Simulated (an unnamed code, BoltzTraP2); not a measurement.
# How the level of theory moves the band edges of InP

Wanted: gap, extrema and masses of InP under several levels of theory at one cell.

Calculated with the unnamed code; DFT LDA, scalar-relativistic, plane waves, PAW, in the first sound run; inputs show where later runs differ.

Most raw output is cut from this account.

The database entry behind the starting cell differs from later determinations by our own check (0.1 to 0.3 % short, probably kX units), so it need not match the best structure at ambient conditions.

### Step 1. The structure

Symmetry: F-43m, No. 216, cubic system. The conventional cell has a = 5.861 Å, b = 5.861 Å, c = 5.861 Å, α = 90.00°, β = 90.00°, γ = 90.00°. In has 4 P at 2.54 Å nearest. P has 4 In at 2.54 Å nearest. Farther neighbours are not listed.

Structure file:

```cif
data_structure
_symmetry_space_group_name_H-M 'F-43m'
_symmetry_Int_Tables_number 216
_cell_length_a 5.8610
_cell_length_b 5.8610
_cell_length_c 5.8610
_cell_angle_alpha 90.000
_cell_angle_beta 90.000
_cell_angle_gamma 90.000
_cell_volume 201.33
loop_
_atom_site_label
_atom_site_type_symbol
_atom_site_symmetry_multiplicity
_atom_site_Wyckoff_symbol
_atom_site_fract_x
_atom_site_fract_y
_atom_site_fract_z
_atom_site_occupancy
In1 In 4 a 0.00000 0.00000 0.00000 1
P1 P 4 c 0.25000 0.25000 0.25000 1
```

### Step 2. Run at the given cell

The cell keeps its given size, so that the results do not carry the functional's error in volume. Symmetry or small forces leave the ions in place.

input.yaml reads:

```yaml
crystal:
  lattice:
    - [0.0, 2.9305, 2.9305]
    - [2.9305, 0.0, 2.9305]
    - [2.9305, 2.9305, 0.0]
  atoms:
    - { symbol: In, position: [0.0, 0.0, 0.0] }
    - { symbol: P, position: [0.75, 0.75, 0.75] }
kpoints:
  mp_grid: { grid: [10, 10, 10] }
hamiltonian:
  xc: lda
scf:
  occupations: { method: gaussian, width: 0.02 }
output:
  forces: true
  stress: true
  eigenvalues: true
  populations: true
  write_density: true
  write_potential: true
  elf: true
  volumetric_format: npy
```

Run with:

```console
> dft run input.yaml --threads 4 --pin off --max-ram 9216MiB --backend cpu --events-out ev --progress --plain --runs-dir out
```

It took 9.7 s on 4 threads of Intel Xeon Platinum 8259CL at 2.50GHz (Skylake/Cascade Lake), shared host; peak memory 0.42 GiB.

This step gave:

- free energy: -6183.5493 eV
- pressure: -1.198 GPa
- energy per atom: -3091.7747 eV
- volume per atom: 25.17 Å³
- VBM k: 0, 0, 0
- CBM k: 0, 0, 0
- gap on the ground-state mesh: 0.4823 eV
- direct gap on the ground-state mesh: 0.4823 eV

At this level the gap is 0.48 eV on the k-mesh of the self-consistent run, which can miss the band edges.

### Step 3. Curvature at the band edges

Central differences along 13 directions give the curvature at each extremum. Two step lengths are used, which the caption names.

input.yaml, the sections that differ from step 2:

```yaml
scf:
  occupations: { method: gaussian, width: 0.01 }
  n_extra_bands: 8
output:
  eigenvalues: true
  eigenstates:
    kpoints:
      - [0.0, 0.0, 0.0]
      - [0.0, 0.003731228, 0.003731228]
      - [0.003731228, 0.0, 0.003731228]
      - [0.003731228, 0.003731228, 0.0]
      - [0.002638377, 0.002638377, 0.005276754]
      - [-0.002638377, 0.002638377, 0.0]
      - [0.002638377, 0.005276754, 0.002638377]
      - [-0.002638377, 0.0, 0.002638377]
      [... 151 more points cut here ...]
checkpoint:
  read: start.run
  write: ck
  compress: false
  write_wavefunctions: false
  write_every: 100000
# crystal, kpoints, hamiltonian: as in step 2
```

It took 2.9 s on 4 threads; peak memory 0.42 GiB.

Numbers from this step:

| Item | Value |
| --- | --- |
| gap | 0.4823 eV |
| least direct gap at the extrema | 0.4823 eV |

Principal masses from central differences at 0.008 and 0.03 1/Å; none where several bands meet, where no mass tensor could be fitted or where the gap at the point is too small for a parabola. Band extrema:

| band | point | k1 | k2 | k3 | valleys in the zone | degeneracy | E - E_VBM (eV) | direct gap there (eV) | m1 (m_e) | m2 (m_e) | m3 (m_e) | DOS mass of one valley (m_e) | conductivity mass (m_e) | non-parabolicity (1/eV) |
| --- | --- | --- | --- | --- | --- | --- | --- | --- | --- | --- | --- | --- | --- | --- |
| conduction | Γ | 0 | 0 | 0 | 1 | 1 | 0.4823 | 0.4823 | 0.0389 | 0.0389 | 0.0389 | 0.0389 | 0.0389 | 2 |
| conduction | L | 0 | 0 | -0.5 | 4 | 1 | 1.308 | 2.298 | 0.132 | 0.132 | 2.15 | 0.335 | 0.192 | - |
| valence | Γ | 0 | 0 | 0 | 1 | 3 | 0 | 0.4823 | - | - | - | - | - | - |

The refined gap is 0.482 eV, within a few meV of the value on the ground-state mesh. The valence top is threefold here, which spin–orbit coupling would split.

### Step 4. Self-consistent run, PBE with spin–orbit coupling

This step: DFT PBE, spin-orbit coupling, plane waves, PAW (unnamed code).

input.yaml, the sections that differ from step 3:

```yaml
hamiltonian:
  xc: pbe
  pseudopotentials: { kind: paw_fr }
scf:
  occupations: { method: gaussian, width: 0.01 }
output:
  forces: true
  stress: true
  eigenvalues: true
  populations: true
  write_density: true
  write_potential: true
  elf: true
  volumetric_format: npy
magnetization:
  noncollinear: true
  spin_orbit: true
# crystal, kpoints: as in step 3
# checkpoint: removed
```

The job ended after 7.4 s (4 threads; peak memory 0.6 GiB).

This step gave:

```
free energy                         : -6355.9091 eV
pressure                            : 3.268 GPa
energy per atom                     : -3177.9545 eV
gap on the ground-state mesh        : 0.6877 eV
direct gap on the ground-state mesh : 0.6877 eV
```

For the gap on the ground-state mesh, step 2 gave 0.482 eV; this run, with PBE spin-orbit and smearing width 0.01 eV, gives 0.688 eV.

### Step 5. Effective masses, PBE with spin–orbit coupling

input.yaml, the sections that differ from step 4:

```yaml
scf:
  occupations: { method: gaussian, width: 0.01 }
  n_extra_bands: 16
output:
  eigenvalues: true
  eigenstates:
    kpoints:
      - [0.0, 0.0, 0.0]
      - [0.0, 0.003731228, 0.003731228]
      - [0.003731228, 0.0, 0.003731228]
      - [0.003731228, 0.003731228, 0.0]
      - [0.002638377, 0.002638377, 0.005276754]
      - [-0.002638377, 0.002638377, 0.0]
      - [0.002638377, 0.005276754, 0.002638377]
      - [-0.002638377, 0.0, 0.002638377]
      [... 151 more points cut here ...]
checkpoint:
  read: start.run
  write: ck
  compress: false
  write_wavefunctions: false
  write_every: 100000
# crystal, kpoints, hamiltonian, magnetization: as in step 4
```

It took 19 s on 4 threads; peak memory 0.61 GiB; 72 s of CPU time.

This step gave:

```
gap                             : 0.6877 eV
valence splittings              : 0.099 eV below the top, at the valence-band maximum
split-off energy at Γ           : 0.099 eV
least direct gap at the extrema : 0.6877 eV
```

Principal masses from central differences at 0.008 and 0.03 1/Å; none where several bands meet, where no mass tensor could be fitted or where the gap at the point is too small for a parabola. Band extrema:

| band | point | k1 | k2 | k3 | valleys in the zone | degeneracy | E - E_VBM (eV) | direct gap there (eV) | m1 (m_e) | m2 (m_e) | m3 (m_e) | DOS mass of one valley (m_e) | conductivity mass (m_e) | non-parabolicity (1/eV) |
| --- | --- | --- | --- | --- | --- | --- | --- | --- | --- | --- | --- | --- | --- | --- |
| conduction | Γ | 0 | 0 | 0 | 1 | 2 | 0.6877 | 0.6877 | 0.0568 | 0.0568 | 0.0568 | 0.0568 | 0.0568 | 1.4 |
| conduction | L | 0 | 0 | -0.5 | 4 | 2 | 1.474 | 2.423 | 0.142 | 0.142 | 2.18 | 0.352 | 0.206 | - |
| valence | Γ | 0 | 0 | 0 | 1 | 4 | 0 | 0.6877 | - | - | - | - | - | - |

The gap goes from 0.48 eV at the first level to 0.69 eV.

### Step 6. Self-consistent run, BLYP

This step: DFT BLYP, scalar-relativistic, plane waves, PAW (unnamed code).

input.yaml, the sections that differ from step 5:

```yaml
hamiltonian:
  xc: blyp
scf:
  occupations: { method: gaussian, width: 0.01 }
output:
  forces: true
  stress: true
  eigenvalues: true
  populations: true
# crystal, kpoints: as in step 5
# magnetization: removed
# checkpoint: removed
```

Elapsed: 2.2 s, on 4 threads; peak memory 0.42 GiB.

This step gave:

```yaml
free_energy: -6374.0182 eV
pressure: 6.758 GPa
energy_per_atom: -3187.0091 eV
gap_on_the_ground_state_mesh: 0.5998 eV
direct_gap_on_the_ground_state_mesh: 0.5998 eV
```

For the gap on the ground-state mesh, step 2 gave 0.482 eV; this run, with BLYP and smearing width 0.01 eV, gives 0.600 eV.

### Step 7. Curvature at the band edges, BLYP

Against step 3, at the same geometry, the functional changes.

input.yaml, the sections that differ from step 6:

```yaml
scf:
  occupations: { method: gaussian, width: 0.01 }
  n_extra_bands: 8
output:
  eigenvalues: true
  eigenstates:
    kpoints:
      - [0.0, 0.0, 0.0]
      - [0.0, 0.003731228, 0.003731228]
      - [0.003731228, 0.0, 0.003731228]
      - [0.003731228, 0.003731228, 0.0]
      - [0.002638377, 0.002638377, 0.005276754]
      - [-0.002638377, 0.002638377, 0.0]
      - [0.002638377, 0.005276754, 0.002638377]
      - [-0.002638377, 0.0, 0.002638377]
      [... 151 more points cut here ...]
checkpoint:
  read: start.run
  write: ck
  compress: false
  write_wavefunctions: false
  write_every: 100000
# crystal, kpoints, hamiltonian: as in step 6
```

Total energies of two functionals don't compare.

The job ended after 4.6 s (4 threads; peak memory 0.42 GiB).

Numbers from this step:

```yaml
gap: 0.5998 eV
least_direct_gap_at_the_extrema: 0.5998 eV
```

Principal masses from central differences at 0.008 and 0.03 1/Å; none where several bands meet, where no mass tensor could be fitted or where the gap at the point is too small for a parabola. Band extrema:

| band | point | k1 | k2 | k3 | valleys in the zone | degeneracy | E - E_VBM (eV) | direct gap there (eV) | m1 (m_e) | m2 (m_e) | m3 (m_e) | DOS mass of one valley (m_e) | conductivity mass (m_e) | non-parabolicity (1/eV) |
| --- | --- | --- | --- | --- | --- | --- | --- | --- | --- | --- | --- | --- | --- | --- |
| conduction | Γ | 0 | 0 | 0 | 1 | 1 | 0.5998 | 0.5998 | 0.048 | 0.048 | 0.048 | 0.048 | 0.048 | 1.6 |
| conduction | L | 0 | 0 | -0.5 | 4 | 1 | 1.47 | 2.436 | 0.142 | 0.142 | 2.23 | 0.355 | 0.206 | - |
| valence | Γ | 0 | 0 | 0 | 1 | 3 | 0 | 0.5998 | - | - | - | - | - | - |

The gap goes from 0.48 eV at the first level to 0.60 eV.

### Step 8. Ground state, r2SCAN

The same cell under r2SCAN, with the cutoff that its files recommend.

This step: DFT r2SCAN, scalar-relativistic, plane waves, PAW (unnamed code).

input.yaml, the sections that differ from step 7:

```yaml
hamiltonian:
  xc: r2scan
scf:
  occupations: { method: gaussian, width: 0.01 }
output:
  forces: true
  stress: true
  eigenvalues: true
  populations: true
# crystal, kpoints: as in step 7
# checkpoint: removed
```

Wall time 4.2 s (4 threads); peak memory 0.56 GiB.

This step gave:

| Quantity | Value |
| --- | --- |
| free energy | -6371.7332 eV |
| pressure | 1.688 GPa |
| energy per atom | -3185.8666 eV |
| gap on the ground-state mesh | 1.165 eV |
| direct gap on the ground-state mesh | 1.165 eV |

Against step 6 (now r2SCAN and cutoff 500 eV), the gap on the ground-state mesh goes from 0.600 to 1.16 eV and the pressure goes from 6.76 GPa to 1.69 GPa.

### Step 9. Curvature at the band edges, r2SCAN

input.yaml, the sections that differ from step 8:

```yaml
scf:
  occupations: { method: gaussian, width: 0.01 }
  n_extra_bands: 8
output:
  eigenvalues: true
  eigenstates:
    kpoints:
      - [0.0, 0.0, 0.0]
      - [0.0, 0.003731228, 0.003731228]
      - [0.003731228, 0.0, 0.003731228]
      - [0.003731228, 0.003731228, 0.0]
      - [0.002638377, 0.002638377, 0.005276754]
      - [-0.002638377, 0.002638377, 0.0]
      - [0.002638377, 0.005276754, 0.002638377]
      - [-0.002638377, 0.0, 0.002638377]
      [... 204 more points cut here ...]
checkpoint:
  read: start.run
  write: ck
  compress: false
  write_wavefunctions: false
  write_every: 100000
# crystal, kpoints, hamiltonian: as in step 8
```

Elapsed: 12 s, on 4 threads; peak memory 0.53 GiB.

Numbers from this step:

| Property | Result |
| --- | --- |
| gap | 1.165 eV |
| least direct gap at the extrema | 1.165 eV |

Principal masses from central differences at 0.008 and 0.03 1/Å; none where several bands meet, where no mass tensor could be fitted or where the gap at the point is too small for a parabola. Band extrema:

| band | point | k1 | k2 | k3 | valleys in the zone | degeneracy | E - E_VBM (eV) | direct gap there (eV) | m1 (m_e) | m2 (m_e) | m3 (m_e) | DOS mass of one valley (m_e) | conductivity mass (m_e) | non-parabolicity (1/eV) |
| --- | --- | --- | --- | --- | --- | --- | --- | --- | --- | --- | --- | --- | --- | --- |
| conduction | Γ | 0 | 0 | 0 | 1 | 1 | 1.165 | 1.165 | 0.0815 | 0.0815 | 0.0815 | 0.0815 | 0.0815 | 0.97 |
| conduction | L | 0 | 0 | -0.5 | 4 | 1 | 1.86 | 2.868 | 0.146 | 0.146 | 2.06 | 0.352 | 0.211 | - |
| conduction | X | 0 | -0.5 | -0.5 | 3 | 1 | 2.006 | 4.417 | 0.256 | 0.256 | 2.15 | 0.52 | 0.362 | - |
| valence | Γ | 0 | 0 | 0 | 1 | 3 | 0 | 1.165 | - | - | - | - | - | - |

The gap goes from 0.48 eV at the first level to 1.17 eV.

### Step 10. Ground state, PBE

The same cell under PBE, so that only the level of theory changes.

This step: DFT PBE, scalar-relativistic, plane waves, PAW (unnamed code).

input.yaml, the sections that differ from step 9:

```yaml
hamiltonian:
  xc: pbe
scf:
  occupations: { method: gaussian, width: 0.01 }
output:
  forces: true
  stress: true
  eigenvalues: true
  populations: true
# crystal, kpoints: as in step 9
# checkpoint: removed
```

The job ended after 2 s (4 threads; peak memory 0.42 GiB; 6.3 s of CPU time).

This step gave:

```yaml
free_energy: -6353.9827 eV
pressure: 3.342 GPa
energy_per_atom: -3176.9913 eV
gap_on_the_ground_state_mesh: 0.7158 eV
direct_gap_on_the_ground_state_mesh: 0.7158 eV
```

Against step 8 (now PBE and cutoff 420 eV), the gap on the ground-state mesh goes from 1.16 to 0.716 eV and the pressure goes from 1.69 GPa to 3.34 GPa.

(Continued in part 2 of 2.)

[Launcher and loader lines and one remark on files are left out of these logs.]

[Logs are printed without paths, hosts, clocks, repeated set-up lines and the standing remarks that a program may print on its own settings, such as how far it seeks lower states.]

[Hosts, paths, dates, database ids (printed as entryN), source tags and the programs' standing remarks are cut or masked in the printed files.]
